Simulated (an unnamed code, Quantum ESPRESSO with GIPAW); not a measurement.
# From a field gradient to a quadrupolar line: 39K in K2CO3

A plane-wave PAW calculation (PBEsol, the unnamed code) gives this electric field gradient, in 10²¹ V/m² and Cartesian axes, at one K site of K2CO3 (atom 1; KO6; site symmetry -3m):

```
      0.1971        0.0000        0.0000
      0.0000        0.1971        0.0000
      0.0000        0.0000       -0.3941
```

39K has spin 3/2, Q = 0.0603 barn and |γ|/2π = 1.9893 MHz/T. The cell is the P6_3/mmc form of a database entry, atoms relaxed, static and at 0 K. The PAW files were made for PBE.

**Task.** Find C_Q, η_Q and ν_Q, and the shift and width of the central transition under fast MAS at 11.7 T and 20 T.

1. The tensor is symmetric and traceless. Its eigenvalues, ordered by size, are V_xx = 0.1971, V_yy = 0.1971 and V_zz = -0.3941.

2. η_Q = (V_xx − V_yy)/V_zz = 0.000.

3. C_Q = eQV_zz/h. One unit of 10²¹ V/m² with one barn gives 24.18 MHz, so C_Q = 24.18 × 0.0603 × −0.3941 = -0.575 MHz. A spectrum shows its size, not its sign.

4. ν_Q = 3C_Q/[2I(2I−1)] = 0.287 MHz in size, and P_Q = |C_Q|√(1 + η²/3) = 0.575 MHz.

5. The resonances lie at ν0 = 23.28 and 39.79 MHz, so ν_Q/ν0 is 0.012 at most and second order holds. The centre of gravity moves by δ_Q = −(3/40)(P_Q/ν0)² F × 10⁶ ppm, with F = [I(I+1) − 3/4]/[I²(2I−1)²] = 0.3333: -15.2 ppm at 11.7 T and -5.21 ppm at 20 T.

6. Summing the second-order term over orientations gives a full width of 32.6 ppm (0.76 kHz) and 11.2 ppm (0.44 kHz). In ppm both fall as 1/B²: (11.7/20)² = 0.342. The spinning rate must pass the static width for this shape to show cleanly.

Measured cost: 3.2 s on 4 threads of Arm Neoverse V1, shared host (unnamed code, SCF and fields at the nuclei, PBEsol, K2CO3, 12 atoms, k-mesh 5×5×4, cutoff 420 eV).

[Banner, clock, file and message-heading lines were taken out of the pw.x and gipaw.x logs.]

[Logs are printed without paths, hosts, clocks, repeated set-up lines and the standing remarks that a program may print on its own settings, such as how far it seeks lower states.]

[Hosts, paths, dates, database ids (printed as entryN), source tags and the programs' standing remarks are cut or masked in the printed files.]

[This study's Quantum ESPRESSO runs used a patched development version (8.0dev).]
